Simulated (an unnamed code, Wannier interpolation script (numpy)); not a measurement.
# W: cost and accuracy of the Hall conductivities

Aim: repeat the whole chain for W with tighter settings, and see what each step buys.

Main program and level: unnamed code; PBE, plane waves, spinors with spin–orbit coupling; Wannier interpolation.

Most raw output is cut from this account.

## Step 1: The structure

It takes space group Im-3m (No. 229, cubic). Conventional cell: a = 3.165 Å, b = 3.165 Å, c = 3.165 Å, α = 90.00°, β = 90.00°, γ = 90.00°. Nearest to W lie 8 W at 2.74 Å.

The cell is taken from the Crystallography Open Database. 

## Step 2: SCF on spinors, the unnamed code

Without spin–orbit coupling the spin Hall conductivity of a non-magnetic crystal vanishes, so the run uses two-component states. It also sets the energy scale for the windows of the Wannier step. A path through the zone is solved too, as a test for the model.

input.yaml

```yaml
crystal:
  lattice:
    - [-1.582345, 1.582345, 1.582345]
    - [1.582345, -1.582345, 1.582345]
    - [1.582345, 1.582345, -1.582345]
  atoms:
    - { symbol: W, position: [0.0, 0.0, 0.0] }
kpoints:
  mp_grid: { grid: [8, 8, 8] }
  band_path:
    path:
      - [0.0, 0.0, 0.0]
      - [0.5, -0.5, 0.5]
      - [0.0, 0.0, 0.5]
      - [0.0, 0.0, 0.0]
      - [0.25, 0.25, 0.25]
      - [0.5, -0.5, 0.5]
    npoints: 15
scf:
  occupations: { method: fermi_dirac, width: 0.05 }
  n_extra_bands: 14
  max_iter: 120
hamiltonian:
  xc: pbe
magnetization:
  noncollinear: true
  spin_orbit: true
output:
  write_bands: true
  eigenvalues: true
checkpoint:
  write: ck
```

Started as:

```sh
$ dft run input.yaml --threads 2 --pin off --max-ram 5120MiB --backend cpu --events-out ev --progress --plain --runs-dir out
```

Run time: 3.3 s. Hardware: 2 threads of Arm Neoverse V1, shared host; peak memory 0.3 GiB; 5.8 s of CPU time.

Read from the output:

```yaml
fermi_energy: 22.52 eV
```

The run, held to time reversal, converged; its Fermi energy lies at 22.52 eV on this program's zero.

## Step 3: Overlaps and projections

Hall sums need up to millions of k-points, far too many to solve directly. Wannier functions carry the Hamiltonian from a coarse mesh to any point. States in the frozen window are kept exactly on the mesh, and the wide outer window gives the s and p orbitals states to project on.

Trial orbitals: W 6s, W 6p and W 5d (18 spinor functions). The windows are counted from the Fermi energy of the run before: outer to 39.4 eV above it, frozen to 2.0 eV.

input.yaml, the sections that differ from step 2:

```yaml
kpoints:
  mp_grid: { grid: [8, 8, 8] }
checkpoint:
  read: ck
output:
  wannier:
    kmesh: [5, 5, 5]
    projections:
      - { species: W, l: s, shell: 6 }
      - { species: W, l: p, shell: 6 }
      - { species: W, l: d, shell: 5 }
    seedname: w
    disentanglement: { window: [12.87, 61.95], frozen_window: [12.87, 24.52] }
# crystal, scf, hamiltonian, magnetization: as in step 2
```

Run time: 7 s. Hardware: 2 threads; peak memory 0.49 GiB; 12 s of CPU time.

The run wrote the overlaps, projections and energies for the next step.

## Step 4: Berry-phase sums

Now the model is summed over the zone. Several meshes show the convergence; the finer ones use the symmetry of the state to skip equivalent points.

A script picks the subspace from the projections, lowers the spread by a short descent, and takes spin and orbital operators from the orthonormalised projections. Pairs of states closer than 0.02 eV are damped in the spin and orbital sums (the key broadening serves the optics alone). Meshes are rounded to multiples of the Wannier mesh, and the results are averaged over the point group, which imposes its zeros and equalities. The tops of the windows are set anew from the energies on the Wannier mesh. The key l_leaves_out drops the listed p shells from the orbital operator. 

berry.in

```
seed = w
model = projections
fermi_energy = 22.51539
temperature = 100
threads = 2
electrons = 6
meshes = 35 35 35  75 75 75  110 110 110
reduce_mesh = true
outer_window = 12.87 58.33
frozen_window = 12.87 24.52
subspace_iterations = 15
spread_steps = 150
start = atomic
l_leaves_out = 2  # p shells of the metals
broadening = 0.05
bands_file = bands.tsv
path = 0 0 0  0.5 -0.5 0.5  0 -0 0.5  0 0 0  0.25 0.25 0.25  0.5 -0.5 0.5
check_window = 1.5
```

Started as:

```sh
$ python berry.py berry.in
```

Run time: 32 s. Hardware: 2 threads; peak memory 0.27 GiB.

Counting electrons on the dense mesh moves the Fermi energy by +184 meV from the typed one; the mesh and smearing of the self-consistent run and the miss of the model all enter. All sums of the script use the moved value.

The model follows the run's bands within 1.5 eV of the Fermi energy to 47 meV r.m.s. and 168 meV at worst, inside the 50 and 400 meV that were set as limits.

On the meshes from coarse to fine the spin Hall component z:xy at 100 K reads -784, -788 and -784 (hbar/e) S/cm. The last step changes it by under 1 %, so at the Fermi energy the sum has settled for this model.

T = 100 K, mesh [110, 110, 110]. Spin Hall conductivity, z:xy = x:yz = y:zx against shift of the Fermi energy, zero at the neutral filling:

shift of the Fermi energy (eV), spin Hall conductivity, z:xy = x:yz = y:zx ((hbar/e) S/cm) and a bar from the least value:
```
    -1.50       -622 ##################
    -1.40       -762 #############
    -1.30       -846 #########
    -1.20       -927 ######
    -1.10       -993 ####
    -1.00      -1053 ##
    -0.90      -1097 
    -0.80      -1100 
    -0.65      -1046 ##
    -0.55      -1009 ###
    -0.45       -972 #####
    -0.35       -932 ######
    -0.25       -893 ########
    -0.15       -848 #########
    -0.05       -808 ###########
     0.00       -784 ############
     0.05       -764 ############
     0.15       -716 ##############
     0.25       -661 ################
     0.35       -599 ###################
     0.45       -546 ####################
     0.55       -505 ######################
     0.65       -467 #######################
     0.80       -424 #########################
     0.90       -396 ##########################
     1.00       -378 ###########################
     1.10       -360 ###########################
     1.20       -344 ############################
     1.30       -328 #############################
     1.40       -313 #############################
     1.50       -289 ##############################
```

## Step 5: The state with spin–orbit coupling, the unnamed code

The chain is run anew with the self-consistent mesh, the Wannier mesh and the top of the frozen window raised together, so their effects aren't told apart.

input.yaml, the sections that differ from step 3:

```yaml
kpoints:
  mp_grid: { grid: [9, 9, 9] }
  band_path:
    path:
      - [0.0, 0.0, 0.0]
      - [0.5, -0.5, 0.5]
      - [0.0, 0.0, 0.5]
      - [0.0, 0.0, 0.0]
      - [0.25, 0.25, 0.25]
      - [0.5, -0.5, 0.5]
    npoints: 15
output:
  write_bands: true
  eigenvalues: true
checkpoint:
  write: ck
# crystal, scf, hamiltonian, magnetization: as in step 3
```

Started as:

```sh
$ dft run input.yaml --threads 2 --pin off --max-ram 5120MiB --backend cpu --events-out ev --progress --plain --runs-dir out
```

Run time: 3.1 s. Hardware: 2 threads; peak memory 0.3 GiB; 5.9 s of CPU time.

Numbers from this step:

* Fermi energy: 22.74 eV

The run, held to time reversal, converged; its Fermi energy lies at 22.74 eV on this program's zero.

Against the run before, the free energy moves by -2.6 meV an atom.

## Step 6: Wannier functions

The Wannier step is made anew for this run.

Trial orbitals: W 6s, W 6p and W 5d (18 spinor functions). The windows are counted from the Fermi energy of the run before: outer to 39.4 eV above it, frozen to 3.0 eV.

input.yaml, the sections that differ from step 5:

```yaml
kpoints:
  mp_grid: { grid: [9, 9, 9] }
checkpoint:
  read: ck
output:
  wannier:
    kmesh: [6, 6, 6]
    projections:
      - { species: W, l: s, shell: 6 }
      - { species: W, l: p, shell: 6 }
      - { species: W, l: d, shell: 5 }
    seedname: w
    disentanglement: { window: [12.87, 62.17], frozen_window: [12.87, 25.74] }
# crystal, scf, hamiltonian, magnetization: as in step 5
```

It took 11 s on 2 threads; peak memory 0.65 GiB; 19 s of CPU time.

The run wrote the overlaps, projections and energies for the next step.

## Step 7: Interpolation on dense meshes

The script again builds its own model from the overlaps and sums it.

berry.in

```
seed = w
model = projections
fermi_energy = 22.73666
temperature = 100
threads = 2
electrons = 6
meshes = 36 36 36  72 72 72  114 114 114
reduce_mesh = true
outer_window = 12.87 60.01
frozen_window = 12.87 25.74
subspace_iterations = 15
spread_steps = 150
start = atomic
broadening = 0.05
bands_file = bands.tsv
path = 0 0 0  0.5 -0.5 0.5  0 -0 0.5  0 0 0  0.25 0.25 0.25  0.5 -0.5 0.5
check_window = 1.5
```

Started as:

```sh
$ python berry.py berry.in
```

Elapsed: 41 s, on 2 threads; peak memory 0.42 GiB; 74 s of CPU time.

Counting electrons on the dense mesh moves the Fermi energy by -84 meV from the typed one; the mesh and smearing of the self-consistent run and the miss of the model all enter. All sums of the script use the moved value.

The model follows the run's bands within 1.5 eV of the Fermi energy to 12 meV r.m.s. and 46 meV at worst, inside the 50 and 400 meV that were set as limits.

On the meshes from coarse to fine the spin Hall component z:xy at 100 K reads -816, -820 and -817 (hbar/e) S/cm. The last step changes it by under 1 %, so at the Fermi energy the sum has settled for this model.

## Step 8: Self-consistent run, the unnamed code

input.yaml, the sections that differ from step 6:

```yaml
kpoints:
  mp_grid: { grid: [12, 12, 12] }
  band_path:
    path:
      - [0.0, 0.0, 0.0]
      - [0.5, -0.5, 0.5]
      - [0.0, 0.0, 0.5]
      - [0.0, 0.0, 0.0]
      - [0.25, 0.25, 0.25]
      - [0.5, -0.5, 0.5]
    npoints: 15
output:
  write_bands: true
  eigenvalues: true
checkpoint:
  write: ck
# crystal, scf, hamiltonian, magnetization: as in step 6
```

Started as:

```sh
$ dft run input.yaml --threads 2 --pin off --max-ram 5120MiB --backend cpu --events-out ev --progress --plain --runs-dir out
```

Elapsed: 4.3 s, on 2 threads; peak memory 0.34 GiB.

Numbers from this step:

* Fermi energy: 22.55 eV

The run, held to time reversal, converged; its Fermi energy lies at 22.55 eV on this program's zero.

Against the run before, the free energy moves by 5.5 meV an atom.

## Step 9: Wannier functions

Trial orbitals: W 6s, W 6p and W 5d (18 spinor functions). The windows are counted from the Fermi energy of the run before: outer to 39.4 eV above it, frozen to 4.0 eV.

input.yaml, the sections that differ from step 8:

```yaml
kpoints:
  mp_grid: { grid: [12, 12, 12] }
checkpoint:
  read: ck
output:
  wannier:
    kmesh: [8, 8, 8]
    projections:
      - { species: W, l: s, shell: 6 }
      - { species: W, l: p, shell: 6 }
      - { species: W, l: d, shell: 5 }
    seedname: w
    disentanglement: { window: [12.87, 61.98], frozen_window: [12.87, 26.55] }
# crystal, scf, hamiltonian, magnetization: as in step 8
```

It took 23 s on 2 threads; peak memory 1.2 GiB; 39 s of CPU time.

The run warns that some states missed the solver's threshold; the test on the path below shows whether that reached the model.

The run wrote the overlaps, projections and energies for the next step.

## Step 10: Berry-phase sums

berry.in

```
seed = w
model = projections
fermi_energy = 22.55046
temperature = 100
threads = 2
electrons = 6
meshes = 32 32 32  72 72 72  112 112 112
reduce_mesh = true
outer_window = 12.87 59.06
frozen_window = 12.87 26.55
subspace_iterations = 15
spread_steps = 150
start = atomic
l_leaves_out = 2  # p shells of the metals
broadening = 0.1
bands_file = bands.tsv
path = 0 0 0  0.5 -0.5 0.5  0 -0 0.5  0 0 0  0.25 0.25 0.25  0.5 -0.5 0.5
check_window = 1.5
```

Started as:

```sh
$ python berry.py berry.in
```

Wall time 47 s (2 threads); peak memory 0.92 GiB; 79 s of CPU time.

Counting electrons on the dense mesh moves the Fermi energy by +101 meV from the typed one; the mesh and smearing of the self-consistent run and the miss of the model all enter. All sums of the script use the moved value.

The model follows the run's bands within 1.5 eV of the Fermi energy to 3.2 meV r.m.s. and 10 meV at worst, inside the 50 and 400 meV that were set as limits.

On the meshes from coarse to fine the spin Hall component z:xy at 100 K reads -827, -828 and -823 (hbar/e) S/cm. The last step changes it by under 1 %, so at the Fermi energy the sum has settled for this model.

## Step 11: The runs together

```
                                run  spin Hall conductivity ((hbar/e) S/cm)  miss along the path near the Fermi energy, r.m.s. (eV)  core-minutes
   420 eV, SCF 8×8×8, Wannier 5×5×5                                    -784                                                  0.0468           1.4
   420 eV, SCF 9×9×9, Wannier 6×6×6                                    -817                                                  0.0117           1.8
420 eV, SCF 12×12×12, Wannier 8×8×8                                    -823                                                 0.00322           2.5
```

The runs together, line z:xy. Table of spin Hall conductivity, z:xy by shift of the Fermi energy, zero at the neutral filling; values in (hbar/e) S/cm:

```csv
shift of the Fermi energy (eV),"420 eV, SCF 8×8×8, Wannier 5×5×5","420 eV, SCF 9×9×9, Wannier 6×6×6","420 eV, SCF 12×12×12, Wannier 8×8×8"
-1.50,-622,-564,-563
-1.40,-762,-710,-711
-1.30,-846,-815,-812
-1.20,-927,-902,-904
-1.10,-993,-969,-974
-1.00,-1053,-1030,-1037
-0.90,-1097,-1083,-1090
-0.80,-1100,-1098,-1109
-0.65,-1046,-1050,-1065
-0.55,-1009,-1016,-1029
-0.45,-972,-982,-997
-0.35,-932,-947,-959
-0.25,-893,-909,-923
-0.15,-848,-873,-886
-0.05,-808,-835,-846
0.00,-784,-817,-823
0.05,-764,-800,-806
0.15,-716,-766,-767
0.25,-661,-721,-710
0.35,-599,-659,-639
0.45,-546,-598,-577
0.55,-505,-546,-524
0.65,-467,-498,-480
0.80,-424,-446,-424
0.90,-396,-416,-395
1.00,-378,-392,-364
1.10,-360,-365,-347
1.20,-344,-350,-325
1.30,-328,-330,-309
1.40,-313,-313,-289
1.50,-289,-289,-274
```

## Step 12: Summary of results

| Quantity | Value |
| --- | --- |
| spin Hall conductivity z:xy, 420 eV, SCF 8×8×8, Wannier 5×5×5 | -784 (hbar/e) S/cm |
| spin Hall conductivity z:xy, 420 eV, SCF 9×9×9, Wannier 6×6×6 | -817 (hbar/e) S/cm |
| spin Hall conductivity z:xy, 420 eV, SCF 12×12×12, Wannier 8×8×8 | -823 (hbar/e) S/cm |

What this shows: From the first to the last of the runs compared the spin Hall conductivity goes from -784 to -823 (hbar/e) S/cm, at 1.7 times the cost; the last two runs agree within 1 %. The key l_leaves_out is set in some of the runs alone, so the orbital Hall values in their logs rest on different operators. Only the intrinsic part is computed; wherever there are carriers, scattering adds side-jump and skew parts of either sign.

[Logs and program files are shortened in this print: banners, set-up blocks, solver, clock and traceback lines can be left out without a mark of their own.]

[Logs are printed without paths, hosts, clocks, repeated set-up lines and the standing remarks that a program may print on its own settings, such as how far it seeks lower states.]

[Hosts, paths, dates, database ids (printed as entryN), source tags and the programs' standing remarks are cut or masked in the printed files.]

[Where a cell is said to come from a database of computed structures, the database is the Materials Project.]

[Lattice constants of own cells that a recipe calls measured were typed without a cited source.]
